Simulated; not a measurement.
## BeS: second-harmonic generation and kin

How strongly does BeS double the frequency of light? The cell comes from an older database entry, whose edges can differ from later determinations, mostly by under a per cent.

Main program and level: unnamed code; DFT, PBE, plane-wave PAW, default files, scalar-relativistic, independent-particle optical response without local fields.

The database entry behind the starting cell differs from later determinations by our own check (0.1 to 0.3 % short, probably kX units), so it need not match the best structure at ambient conditions.

### Step 1. Starting point

It takes space group F-43m (No. 216, cubic). The conventional cell has a = 4.850 Å, b = 4.850 Å, c = 4.850 Å, α = 90.00°, β = 90.00°, γ = 90.00°. S has 4 Be at 2.10 Å nearest. Nearest to Be lie 4 S at 2.10 Å. Farther neighbours and most contacts between anions are not listed.

### Step 2. Ground state and bands

The self-consistent density comes first; it also tells whether there is a gap, which decides the occupations and the need for a Drude term.

This step: DFT, PBE, plane-wave PAW, default files, scalar-relativistic, ground state.

Contents of input.yaml:

```yaml
crystal:
  lattice:
    - [0.0, 2.425, 2.425]
    - [2.425, 0.0, 2.425]
    - [2.425, 2.425, 0.0]
  atoms:
    - { symbol: S, position: [0.75, 0.75, 0.75] }
    - { symbol: Be, position: [0.0, 0.0, 0.0] }
kpoints:
  mp_grid: { grid: [8, 8, 8] }
  band_path:
    path:
      - [[0.0, 0.0, 0.0], [0.5, 0.0, 0.5], [0.5, 0.25, 0.75], [0.375, 0.375, 0.75], [0.0, 0.0, 0.0], [0.5, 0.5, 0.5], [0.625, 0.25, 0.625], [0.5, 0.25, 0.75], [0.5, 0.5, 0.5], [0.375, 0.375, 0.75]]
      - [[0.625, 0.25, 0.625], [0.5, 0.0, 0.5]]
    npoints: 6
scf:
  occupations: { method: fermi_dirac, width: 0.05 }
  n_extra_bands: 6
hamiltonian:
  xc: pbe
  pseudopotentials: { kind: paw }
output:
  forces: true
  stress: true
  populations: true
  write_bands: true
  write_density: true
  write_potential: true
  elf: true
  volumetric_format: npy
```

The run is started by

```
> dft run input.yaml --threads 4 --pin off --max-ram 8192MiB --backend cpu --events-out ev --progress --plain --runs-dir out
```

Numbers of over 12 decimals in the logs are rounded to 6 here.

What it wrote:

```text
[...]
Crystal: 2 atoms, lattice volume = 28.521 Å³
Basis set: ecut = 420 eV, 537 PW (Γ), exchange–correlation on 48×48×48 points (8 copies of the dense FFT grid, shifted against one another)
Bands: 10, of which v1, the nominal top of the filled ones, is band 4 counted from 1 (3 counted from 0)
[...]
Space group: F-43m (ITA 216), of the structure as read, at distance tolerance 3.1e-5 Å
k-points: 29 of 512 (time reversal used)
[...]
preconditioner: auto → none  [insulator: Δε(μ)=3.109 eV  Ē_g=14.675 eV  σ=0.050 eV  W_gap=1.00  n_scr=0 (ndim 8)  ℏωp=19.7 eV  f_vac=0.000  D(μ)=0.00/eV (n_scr^D=0)  ε∞_Penn≈2.8]
[...]
SCF 1 converged in 6 iterations: F = -996.963258 eV  dr2 = 2.54e-10
[...]
SCF converged after 6 iterations
Free energy (F): -996.963258 eV
[...]
Fermi energy:    6.898035 eV
[...]
```

Elapsed: 0.36 s, on 4 threads of Intel Xeon 6975P-C (Granite Rapids), shared host; peak memory 0.31 GiB; 0.98 s of CPU time.

Read-outs, printed or worked out from the files:

* free energy: -996.9633 eV
* Fermi energy: 6.898 eV
* gap by band count: 3.110 eV
* electrons: 8
* symmetry operations: 24
* pressure: 1.545 GPa
* gap on the k-mesh: 3.110 eV
* volume: 28.52 Å³
* gap on the path: 3.110 eV
* least direct gap on the path: 5.652 eV

There is a gap, 3.11 eV on the path. The cell is left with a pressure of 1.5 GPa, as it stands unrelaxed at this level.

### Step 3. Spectrum

The spectrum is a sum over vertical transitions between filled and empty bands at the fixed density, so many empty bands are needed.

This step: DFT, PBE, plane-wave PAW, default files, scalar-relativistic, independent-particle optical response without local fields.

input.yaml, the sections that differ from step 2:

```yaml
kpoints:
  mp_grid: { grid: [8, 8, 8] }
scf:
  occupations: { method: fixed }
output:
  optics:
    e_range: [0, 22]
    de: 0.05
    sigma: 0.15
    nscf_kmesh: { grid: [12, 12, 12] }
    bands: { spectra_wanted_up_to: 22 }
# crystal, hamiltonian: as in step 2
```

What it wrote:

```text
[...]
Crystal: 2 atoms, lattice volume = 28.521 Å³
Basis set: ecut = 420 eV, 537 PW (Γ)
Bands: 8, of which v1, the nominal top of the filled ones, is band 4 counted from 1 (3 counted from 0)
Symmetry: 24 space group operations
[...]
k-points: 29 of 512 (time reversal used)
[...]
SCF iter   1: F=—  HF=-996.963703 eV  |F-HF|=—  |Δ(HF+E_count)|=         —  Δρ=7.53e-4  dr2=1.55e-4  ethr=1.77e-3  ⟨swp⟩=4.6  Hψ=1674  notcnv=0  defer=43
[...]
SCF iter   8: F=-996.963261 eV  HF=-996.963261 eV  |F-HF|=9.09e-13  |Δ(HF+E_count)|=  6.82e-12  Δρ=5.87e-8  dr2=1.29e-12  ethr=1.00e-12  ⟨swp⟩=3.9  Hψ=960  notcnv=0
SCF 1 converged in 8 iterations: F = -996.963261 eV  dr2 = 1.29e-12
[...]
NSCF: frozen V_eff on 72 k-points
[...]
output.optics: what the bands over the 22 summed would add to eps1, eps2 and the energy-loss function is held between a lower and an upper bound (7 Lanczos steps). eps1, eps2 and their loss function (loss_summed_bands) are given on every row as the summed bands alone make them. Along an axis, on a row where the two bounds hold the loss function to about 1 % of the greater of itself and 0.5 % of |1/eps|, its cell (loss_completed) is given, with the completed eps1 and eps2 that it is formed of (a cell that is left empty reads nan in the table and null in the record). The two bounds hold it so along every axis on all 441 rows up to 22.000 eV. [rest of the remark cut]
SCF converged after 8 iterations
Free energy (F): -996.963261 eV
[...]
Internal energy: -996.963261 eV  (E = F + TS)
E sigma→0 (E₀):  -996.963261 eV
Fermi energy:    5.339949 eV
[...]
--- Band table (eV; the first three rows and the last of 29) ---
[...]
```

The job ended after 2.5 s (4 threads; peak memory 0.47 GiB).

Reading the cycles: dr2 is the Hartree energy of the density residual (eV), the measure of convergence; HF is the Harris–Foulkes estimate of the energy, which meets the free energy F at convergence.

This step gave:

* electronic dielectric constant ε∞, mean over x, y and z (by symmetry where fewer were run): 5.724
* absorption onset, first axis (α over 10⁴ cm⁻¹, or the direct gap if that lies higher): 5.652 eV
* main peak of Im epsilon, first axis: 6.943 eV
* least direct gap on the mesh: 5.652 eV
* bands summed: 22
* spectra valid up to: 32.16 eV
* program's estimate of the k-sum error in Im epsilon: 0.06 %
* electrons in the f-sum: 6.921

Im ε, any direction against photon energy; read off at these points:

| photon energy (eV) | Im ε, any direction |
| --- | --- |
| 5.0 | 0 |
| 5.5 | 0.379 |
| 6.0 | 9.21 |
| 6.5 | 16.3 |
| 7.0 | 24.5 |
| 7.5 | 14.1 |
| 8.0 | 10.9 |
| 8.5 | 8.51 |
| 9.0 | 6.18 |
| 9.5 | 4.61 |
| 10.0 | 3.51 |
| 10.5 | 2.70 |
| 11.0 | 2.25 |
| 11.5 | 2.29 |
| 12.0 | 1.89 |
| 12.5 | 1.72 |
| 13.0 | 1.54 |
| 13.5 | 1.20 |
| 14.0 | 1.00 |
| 14.5 | 0.855 |
| 15.0 | 0.800 |
| 15.5 | 0.641 |
| 16.0 | 0.583 |
| 16.5 | 0.526 |
| 17.0 | 0.471 |
| 17.5 | 0.425 |
| 18.0 | 0.384 |
| 18.5 | 0.319 |
| 19.0 | 0.317 |
| 19.5 | 0.365 |
| 20.0 | 0.352 |
| 20.5 | 0.176 |
| 21.0 | 0.188 |
| 21.5 | 0.159 |
| 22.0 | 0.0918 |

The Im ε, any direction has its highest peak at 6.95 eV. 

### Step 4. Second-order susceptibility

The static χ(2) follows from first-order wave functions by the 2n+1 theorem, local fields included.

This step: DFT, PBE, plane-wave PAW, default files, scalar-relativistic, static second-order response by perturbation theory.

input.yaml, the sections that differ from step 3:

```yaml
dielectric:
  raman: true
# crystal, kpoints, scf, hamiltonian: as in step 3
# output: removed
```

What it wrote:

```text
[...]
Crystal: 2 atoms, lattice volume = 28.521 Å³
Basis set: ecut = 420 eV, 537 PW (Γ), exchange–correlation on 48×48×48 points (8 copies of the dense FFT grid, shifted against one another)
Bands: 8, of which v1, the nominal top of the filled ones, is band 4 counted from 1 (3 counted from 0)
[...]
k-points: 95 of 512 (irreducible under 4 space group operations, time reversal used)
[...]
SCF 1 converged in 7 iterations: F = -996.963258 eV  dr2 = 4.81e-12
[...]
DFPT response loops at Γ: preconditioner auto → none (the input reference at scf.mixing.eps_inf says where Resta's filter doesn't serve); β = 0.50; Broyden in place of MSR1
[...]
Bands: 5, of which v1, the nominal top of the filled ones, is band 4 counted from 1 (3 counted from 0)
k-points: 110
[...]
SCF 1 converged in 4 iterations: F = -996.963000 eV  dr2 = 5.79e-12
[...]
SCF converged after 7 iterations
Free energy (F): -996.963258 eV
[...]
Fermi energy:    5.339896 eV
[...]
ε∞ (high-frequency dielectric tensor):
[...]
solved inside a basis spanned on kpoints, on 10×10×10 k-points transformed towards the longest dipole: ε∞ is read to err by 1.3e-2, Z* by 6.4e-3 e (field_mesh: kpoints solves on kpoints); Z* is corrected for what the basis lacks
[...]
```

Wall time 10 s (4 threads); peak memory 0.58 GiB.

Read-outs, printed or worked out from the files:

* largest chi(2) component at low energy: 5.249 pm/V

Static second-order susceptibility; symmetry ties some of these components together. Chi2, by row:

| component | χ(2) (pm/V) | d (pm/V) |
| --- | --- | --- |
| xyz | -5.25 | -2.62 |

### Step 5. Outcome

- gap on the path: 3.11 eV
- least direct gap on the path: 5.65 eV
- electronic dielectric constant ε∞, mean over x, y and z (by symmetry where fewer were run) (independent particles): 5.72
- absorption onset, first axis (α over 10⁴ cm⁻¹, or the direct gap if that lies higher): 5.65 eV
- main peak of Im epsilon, first axis: 6.94 eV
- largest chi(2) component at low energy (second-order susceptibility): 5.25 pm/V

**Reading.** The largest component at low energy is 5.25 pm/V. In the base spectrum excitons and phonon-assisted transitions are missing, and so are local fields; PBE gaps are as a rule too small, which pulls the onset down and ε∞ up. In the base run ε includes the program's bounded estimate of what the bands above those summed add.

[Logs are printed without paths, hosts, clocks, repeated set-up lines and the standing remarks that a program may print on its own settings, such as how far it seeks lower states.]

[Hosts, paths, dates, database ids (printed as entryN), source tags and the programs' standing remarks are cut or masked in the printed files.]
